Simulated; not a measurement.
# The hydrogen on a lattice site H_F in ZnF2 (P4_2/mnm) at charge −1, part 2 of 2

Aim: the structure, spin and electronic states of H_F in ZnF2 (P4_2/mnm) with charge −1. The model is a cell of 72 host atoms with 1 F taken out and 1 H put in.

Plane-wave PAW DFT, PBEsol; relaxation and single points of a defect supercell at fixed charge in a uniform background.

So far: The structure; Relaxation, PBEsol.

## Step 3: Single point

Level of this step: plane-wave PAW DFT, PBEsol; single point of a charged defect supercell on the structure relaxed with PBEsol.

The relaxed structure is kept and the sampling changed to a 2×2×2 shifted mesh. This run also reports how far each state near the gap is spread, and the spin density at the nuclei.

The sampling is now a 2×2×2 shifted mesh.

Contents of qm1_M1.point/input.yaml:

```yaml
crystal:
  checkpoint: "../qm1_M1.relax.run"
  host: checkpoint
total_charge: -1
basis:
  ecutwfc: 420
  xc_grid: 2
hamiltonian:
  xc: pbesol
kpoints:
  mp_grid: { grid: [2, 2, 2], shift: [0.5, 0.5, 0.5] }
magnetization:
  spin_polarized: true
  initial_magnetization: 1
  spin_locking: { lock_magnetization: hard }
scf:
  occupations: { method: fermi_dirac, width: 0.01 }
  max_iter: 100
output:
  forces: true
  eigenvalues: true
  charged_corrections:
    epsilon: [2.57, 2.57, 2.68]
    static_epsilon: [8.79, 8.79, 6.75]
    defect_position: [0.401918, 0.598082, 0.5]
  eigenstates: { localisation: true }
  populations: true
  efg: {}
  band_densities: [{ bands: [v1, v1] }, { bands: [c1, c1] }]
  write_density: true
  write_potential: true
  volumetric_format: npy
  elf: true
checkpoint:
  read: "../qm1_M1.relax.run"
  write: "../qm1_M1.point.run"
  compress: false
  write_wavefunctions: false
  write_every: 100000
```

Command:

```sh
> dft run input.yaml --threads 4 --pin off --max-ram 7536MiB --backend cpu --events-out ev --progress --plain --runs-dir out
```

Numbers of over 12 decimals in the logs are rounded to 6 here.

Log:

```text
[...]
crystal.checkpoint: the structure is that of <dir>, a `relax` run, at its step 5: its result, under pbesol at a charge of -1 e; 72 atoms read, 0 with a starting moment; crystal.structure_sha256 for this input is
[...]
Crystal: 72 atoms, lattice volume = 835.407 Å³
Basis set: ecut = 420 eV, 16327 PW (Γ), exchange–correlation on 128×128×128 points (8 copies of the dense FFT grid, shifted against one another)
Bands: 382, of which v1, the nominal top of the filled ones, is band 310 counted from 1 (309 counted from 0)
Symmetry: 1 space group operations
[...]
k-points: 4 of 8 (time reversal used)
[...]
Stability of the state it starts from, as read at its close in the collinear treatment: not read negative (Ritz values of 1 − χ₀K, real part plus size of imaginary part, from 1.0 to 1.8, by its mixing steps under no symmetry); [...]
Starting moments: Σ|m| = 1 μB on 72 of 72 sites; this step starts from the density that it was given
[...]
iter 1 solved again at ethr=1.94e-7 eV; its pass at ethr=3.10e-3 eV (dr2=1.20e-3 eV) is discarded
[...]
SCF iter   8: F=-116400.333369 eV  HF=-116400.333369 eV  |F-HF|=1.95e-8  |Δ(HF+E_count)|=   1.97e-8  Δρ=9.60e-7 (↑9.60e-7 ↓9.28e-7)  dr2=1.72e-8  dr2_m=4.45e-11  M=1.000 μB ∫|m|=1.061 μB  ethr=5.50e-12  ⟨swp⟩=6.0  Hψ=15092  notcnv=0
SCF 1 converged in 8 iterations: F = -116400.333369 eV  dr2 = 1.72e-8
[...]
SCF converged after 8 iterations
[...]
Magnetization: 1.0000 μB (310.0000 up, 309.0000 down)
Absolute magnetization: 1.0274 μB (∫|ρ↑−ρ↓|, with the PAW one-centre terms)
[...]
Per-site moments (μB) at R_I (Å): [(0.00744777, 0.834231), (0.00878868, 0.835371), (0.00357595, 0.832305), [... 69 left out ...]
Free energy (F): -116400.333369 eV
[...]
Internal energy: -116400.333369 eV  (E = F + TS)
E sigma→0 (E₀):  -116400.333369 eV
Fermi energy:    7.675081 (↑ 8.139921, ↓ 5.846414) eV
[...]
--- Forces (eV/Å), atoms counted from 1 ---
  atom   1  Zn     0.00481690    -0.00270123    -0.00082697
  atom   2  Zn     0.00215207    -0.00192378     0.00016648
  [... 22 atoms left out ...]
  atom  25  Zn     0.01709392    -0.01752218     0.00004893
  [... 1 atom left out ...]
  atom  27  F      0.00723317     0.01382834    -0.02959145
  atom  28  H     -0.01221863     0.01340879    -0.00033383
  atom  29  F     -0.02174341    -0.01442569    -0.02090682
  [... 3 atoms left out ...]
  atom  33  F      0.01451536     0.02199194     0.01991455
  [... 1 atom left out ...]
  atom  35  F     -0.01282090    -0.00738692     0.02955976
  [... 12 atoms left out ...]
  atom  48  F      0.01036823    -0.01080887     0.00024481
  [... 13 atoms left out ...]
  atom  62  Zn     0.00873615     0.00810583     0.01088565
  [... 5 atoms left out ...]
  atom  68  Zn    -0.00933737    -0.00862440    -0.01193082
  [... 2 atoms left out ...]
  atom  71  F      0.01934808     0.01322475     0.02028844
  [... 1 atom left out ...]
  max |Σ_I F_I| component: 7.81e-6 eV/Å
--- PAW observables at the nuclei: V_zz in 10²¹ V/m², potentials from the cell's mean, atoms counted from 1 ---
  [... 48 lines on atoms farther from the defect left out ...]
  atom  25  Zn V_zz =    -2.142832   η = 0.2607   by run symmetry: allowed
            electrostatic potential = -3941.656856 V   contact ρ = 166244.430507 e/Å³   contact ρ_s (e/Å³): all electrons +1.012959, valence +0.997630
  [... 2 lines on atoms farther from the defect left out ...]
  atom  27  F  V_zz =    -9.075503   η = 0.3810   by run symmetry: allowed
[...]
atom  28  H  V_zz =    -0.472799   η = 0.5028   by run symmetry: allowed
[...]
atom  29  F  V_zz =    -9.079584   η = 0.3771   by run symmetry: allowed
[...]
atom  33  F  V_zz =    -9.080220   η = 0.3771   by run symmetry: allowed
[...]
atom  35  F  V_zz =    -9.076083   η = 0.3815   by run symmetry: allowed
[...]
atom  48  F  V_zz =    -8.922025   η = 0.5858   by run symmetry: allowed
[...]
atom  62  Zn V_zz =    +2.660143   η = 0.0726   by run symmetry: allowed
[...]
atom  68  Zn V_zz =    +2.660803   η = 0.0760   by run symmetry: allowed
[...]
atom  71  F  V_zz =    -9.061732   η = 0.4754   by run symmetry: allowed
[...]
F Makov-Payne    = n/a  (the rows are of the electrons' constant alone; dft place-levels tells what screens the charge)
[...]
--- Band table (eV; the first three rows and the last of 8) ---
[...]
[... further k-points left out ...]
--- Löwdin populations: 72 sites ---
  site symbol       q [e]    m [muB]
     0     Zn     10.4973     0.0350
     1     Zn     10.5035     0.0413
  [... 22 atoms left out ...]
    24     Zn     10.5264     0.0166
  [... 1 atom left out ...]
    26      F      7.7082     0.0040
    27      H      1.5621     0.0161
    28      F      7.7081     0.0040
  [... 3 atoms left out ...]
    32      F      7.7081     0.0040
  [... 1 atom left out ...]
    34      F      7.7082     0.0040
  [... 12 atoms left out ...]
    47      F      7.7110     0.0034
  [... 13 atoms left out ...]
    61     Zn     10.5208     0.0138
  [... 5 atoms left out ...]
    67     Zn     10.5207     0.0139
  [... 2 atoms left out ...]
    70      F      7.7094     0.0043
  [... 1 atom left out ...]
  spilling = 0.005079 (of n_electrons = 619.000000)
--- Band densities, each state counted as filled ---
  window                                       electrons  max residual (eV)  cut levels
  bands: [v1, v1]                    1.000000 + 1.000000             1.3e-4           0
  bands: [c1, c1]                    1.000000 + 1.000000             1.7e-4           0
```

Wall time 4.7 min (4 threads of Arm Neoverse V2, shared host); peak memory 6 GiB; 18 min of CPU time.

Under PBEsol at a 2×2×2 shifted mesh the largest force component on this structure is 0.03 eV/Å.

States next to the filling edge at the first k-point, on the run's own zero (eigenstates.tsv). The participation number counts the atoms that a state is spread over, of 72; bands count from 0.

```csv
spin,band,energy (eV),occupation,participation,largest share on,share
down,303,3.284,1.00,45.5,Zn49,0.05
down,304,3.321,1.00,41.0,Zn1,0.05
down,305,3.380,1.00,35.5,Zn19,0.05
down,306,3.406,1.00,45.2,Zn61,0.04
down,307,3.413,1.00,54.7,Zn55,0.04
down,308,3.989,1.00,8.0,H28,0.30
down,309,7.710,0.00,67.4,Zn1,0.02
down,310,8.646,0.00,44.5,Zn25,0.09
down,311,8.820,0.00,53.5,Zn62,0.04
down,312,9.206,0.00,50.6,Zn2,0.04
down,313,9.646,0.00,42.1,Zn25,0.06
up,304,3.315,1.00,41.0,Zn1,0.05
up,305,3.374,1.00,35.4,Zn19,0.05
up,306,3.400,1.00,44.9,Zn61,0.04
up,307,3.407,1.00,54.7,Zn55,0.04
up,308,3.967,1.00,8.2,H28,0.30
up,309,7.667,1.00,67.4,Zn2,0.02
up,310,8.612,0.00,45.3,Zn25,0.08
up,311,8.785,0.00,53.9,Zn62,0.04
up,312,9.166,0.00,50.6,Zn2,0.04
up,313,9.613,0.00,42.3,Zn25,0.06
up,314,9.684,0.00,50.3,H28,0.05
```

Under PBEsol at the first k-point of a 2×2×2 shifted mesh, the highest filled state is spin up, spread over 67 of 72 atoms, and the lowest empty one, 0.04 eV above it, is spin down, spread over 67 of 72 atoms.

Valence electrons by atom (Löwdin), nearest atoms first, with the excess over far atoms of the same element, which can also hold differences between inequivalent host sites (the log counts sites from 0):

| atom | distance from the centre (Å) | electrons | excess |
| --- | --- | --- | --- |
| H28 | 0.02 | 1.562 | - |
| Zn25 | 1.86 | 10.526 | 0.027 |
| Zn68 | 1.89 | 10.521 | 0.022 |
| Zn62 | 1.89 | 10.521 | 0.022 |
| F48 | 2.60 | 7.711 | 0.003 |
| F33 | 2.83 | 7.708 | 0.000 |
| F27 | 2.83 | 7.708 | 0.000 |
| F35 | 2.83 | 7.708 | 0.000 |

The atoms' spheres hold 0.34 of the 1 μB, none over 0.02 μB.

Contact couplings A = (2/3) μ0 ge μB gN μN ρs / (2S h), for each element's most abundant magnetic isotope:

```
atom  isotope  distance from the centre (Å)  contact spin density (e/Å³)  A (MHz)
 F41      19F                          6.69                        0.537    335.1
 F39      19F                          6.70                        0.537    335.0
 F52      19F                          7.34                        0.532    331.5
 F40      19F                          7.34                        0.532    331.4
 F57      19F                          6.73                        0.528    329.3
  F5      19F                          6.73                        0.528    329.2
 F24      19F                          5.12                        0.512    319.1
 F36      19F                          5.12                        0.512    319.1
 F46      19F                          6.66                        0.496    309.5
 F70      19F                          5.65                        0.481    299.8
```

Spin density in the ab plane at fractional z = 0.500, through the centre, with atoms of Zn and F and H within 0.45 Å of it.

Ten even steps from '_' (-0.69 × 1e-2 e/Å³) to '@' (1.80 × 1e-2 e/Å³), each cell a mean:
```
--::::::::::::::::::--------::----::::::------------
::--**++::::--------------::--##++--::--------------
::--**==::::------------::::--====------------------
::::--::::--------------::::::::::------==----------
::::::----==----------::::::::::----------==--------
::::--------::::------::::::::------::__..----------
::----------::::------::::::::--------..::------::::
::------------------------::::::--------------::::::
::----------------==**++--::::::------------::==--::
::----------------++@@##==--::::----------::--**++::
--------::::::::--==++++----::::::::::--::::--==--::
----::::::::::::::----------::::::::::::::::::::::--
--::--::::::::::::::::----::::::::::::::::::--------
::==**--::::::::::::::::::::::--==--::--------------
::==##==::------------::::::--****--::--------------
::::--------------------::::::----::--------------::
::::::------------------::::::::::--------==--------
::--------::__..--------::::::------::__..--==------
--------==--..::------::::::----------..::==------::
::--------==--------::::::::--------======----::::::
::----------------::----::::----------------::----::
::--------------::--****--::--------------::--####--
--------------::::------::--------------::::--====::
------::::::::::::::::::------::::::::--::::::::::--
```
Columns run along a (9.4 Å), rows up along b (9.4 Å). Atoms in or near the plane, at fractional coordinates: Zn at (0.25, 0.25), F at (0.40, 0.10), F at (0.10, 0.40), Zn at (0.26, 0.74), H at (0.40, 0.60), F at (0.10, 0.90), Zn at (0.75, 0.25), F at (0.90, 0.10), F at (0.60, 0.40), Zn at (0.75, 0.75), F at (0.90, 0.60), F at (0.60, 0.90).

Electrostatic potential energy in the ab plane at fractional z = 0.500, through the centre, with atoms of Zn and F and H within 0.45 Å of it. With pseudopotentials it is smooth inside the atoms' cores, unlike the true potential.

Ten even steps from '0' (-37 eV) to '9' (11 eV), each cell a mean:
```
98779999999999856999999999
94005999999999300599999999
93004999999999200599999999
97337877899999744776689999
99998532589999999731248999
99997200268999998510027999
99997200268999998620137999
99998522478999999853468789
99999877886799999988883027
99999999970389999999982005
99999999987789999999995238
99999999999999999999999999
98569999999999756999999999
93006999999998300699999999
92005999999999200599999999
97447766899999745876689999
99997312589999999731258999
99985100379999998510037999
99985201379999998620137999
99998534687899999853468889
99999888830279999988884127
99999999810069999999982005
99999999951389999999995127
99999999999999999999999889
```
Columns run along a (9.4 Å; values clipped at the 3rd and 97th percentile), rows up along b (9.4 Å). Atoms in or near the plane, at fractional coordinates: Zn at (0.25, 0.25), F at (0.40, 0.10), F at (0.10, 0.40), Zn at (0.26, 0.74), H at (0.40, 0.60), F at (0.10, 0.90), Zn at (0.75, 0.25), F at (0.90, 0.10), F at (0.60, 0.40), Zn at (0.75, 0.75), F at (0.90, 0.60), F at (0.60, 0.90).

ELF of down spins in the ab plane at fractional z = 0.500, through the centre, with atoms of Zn and F and H within 0.45 Å of it. It is the smooth field of the valence electrons, not physical close to the nuclei.

Ten even steps from '_' (0.00 × 1e-1) to '@' (9.98 × 1e-1), each cell a mean:
```
..==####**--________..____::++####**--________....__
==######%%++..__________..++##**####==______________
++##****##++____________..**##****##--____________..
==##%%##**::__..__________==##%%##==......__________
..==++==....____..________..====--..______..________
____..__..________..______________..________..______
________..________....::..________..________....::..
..________..____..::++%%**..________........==####++
--__________....::##@@@@@@--____________..==########
--____________..**@@@@@@@@==____________::**##++**##
..____________..##@@@@@@**::____________..**%%####**
__..----::______--**##++::....----::______--++**++::
::++####**--________......::++####**--________..____
++##**####==____________..++##**####==____________..
**##****##--____________..**##****##--____________..
++##%%##==......__________++##%%##==......__________
..==++--..______..________..====--..______..________
________..________..______________..________..______
________..________....::..________..________....::..
..________..__....==**##++..________........==**##++
--____________..==########--____________..==########
--____________::**##++**##--____________..**##++**##
::____________..**%%####**..____________..**%%####**
__..::--::______--++**++::__..----::______--++**++::
```
Columns run along a (9.4 Å), rows up along b (9.4 Å). Atoms in or near the plane, at fractional coordinates: Zn at (0.25, 0.25), F at (0.40, 0.10), F at (0.10, 0.40), Zn at (0.26, 0.74), H at (0.40, 0.60), F at (0.10, 0.90), Zn at (0.75, 0.25), F at (0.90, 0.10), F at (0.60, 0.40), Zn at (0.75, 0.75), F at (0.90, 0.60), F at (0.60, 0.90).

From the caveats of place-levels on the PBEsol run of this state at a 2×2×2 shifted mesh, each cut to its opening words:

- charge −1 (1 μB): it parts from the run at its places by a charge that spreads by about 3.5 Å along one vector (1.6 Å or more is wide), by its potential at epsilon [2.57, 2.57, [...]
- charge −1 (1 μB): a band-filling correction moves a carrier to the host's band edge, which changes its energy by -0.892 eV
- charge −1 (1 μB): its alignment with the host at atomic sites is doubtful: the mean over the far sites moves by -0.0711 eV from their farther parts to their nearer, more than [...]
- charge −1 (1 μB): its displacements don't fall off away from the defect: farther atoms stand 0.028 Å off the host's places

## Step 4: Summary of results

```yaml
charge: −1
total_moment: 1.00 μB, locked in the input
energy_gained_in_the_first_finished_relaxation_of_this_state_as_set_up: 0.93 eV, from the randomly displaced start
largest_displacement_from_the_ideal_sites: 0.17 Å
neighbours_of_h28: Zn 1.88, Zn 1.88, Zn 1.88, F 2.58, F 2.83, F 2.83, F 2.83, F 2.83, F 2.85, F 2.85, F 2.85, F 2.85 Å
move_of_h28_off_its_site: 0.03 Å
highest_filled_state_at_the_first_k_point: spin up, spread over 67 of 72 atoms
lowest_empty_state_at_the_first_k_point: 0.04 eV above it, spin down, spread over 67 of 72 atoms
```

At charge −1 the cell relaxes by 0.93 eV from its start (a figure that depends in part on that start) in its first finished relaxation; after the last one (PBEsol) atoms stand up to 0.17 Å from the ideal sites; at the first k-point the highest filled state is spread over 67 of 72 atoms and the lowest empty one lies 0.04 eV above it. place-levels (PBEsol) holds charge −1 at 1 μB, and puts (0/−1) at 3.48 eV (with band filling) above the valence top, with a gap of 3.45 eV. The energy fell by 0.929 eV from the randomly displaced start; against the sites as typed, Zn25 ends farthest off, by 0.17 Å, once the mean shift is taken out. Against a neutral run at the same places, place-levels reads the difference in charge as wide (3.55 Å where it is widest against the cell, wide from 1.63 Å); the carrier so read can be that of either run. Under PBEsol at a 2×2×2 shifted mesh, the place-levels run that reads this state adds a band-filling term of -0.89 eV, which it does where it finds carriers beyond a band edge of the host. Under PBEsol the spin or a carrier reads as spread out; as far as it is, those hyperfine couplings shrink as the cell grows and aren't those of a centre alone. What this leaves open: PBEsol makes the gap too small and tends to spread out bound carriers.

[Logs are printed without paths, hosts, clocks, repeated set-up lines and the standing remarks that a program may print on its own settings, such as how far it seeks lower states.]

[Hosts, paths, dates, database ids (printed as entryN), source tags and the programs' standing remarks are cut or masked in the printed files.]

[A defect's name tells the site on which it was built; relaxed atoms can leave that site.]

[For some hosts the program warned that the k-mesh of the response run may be too coarse for force constants and the static dielectric constant; such warnings are not shown here.]
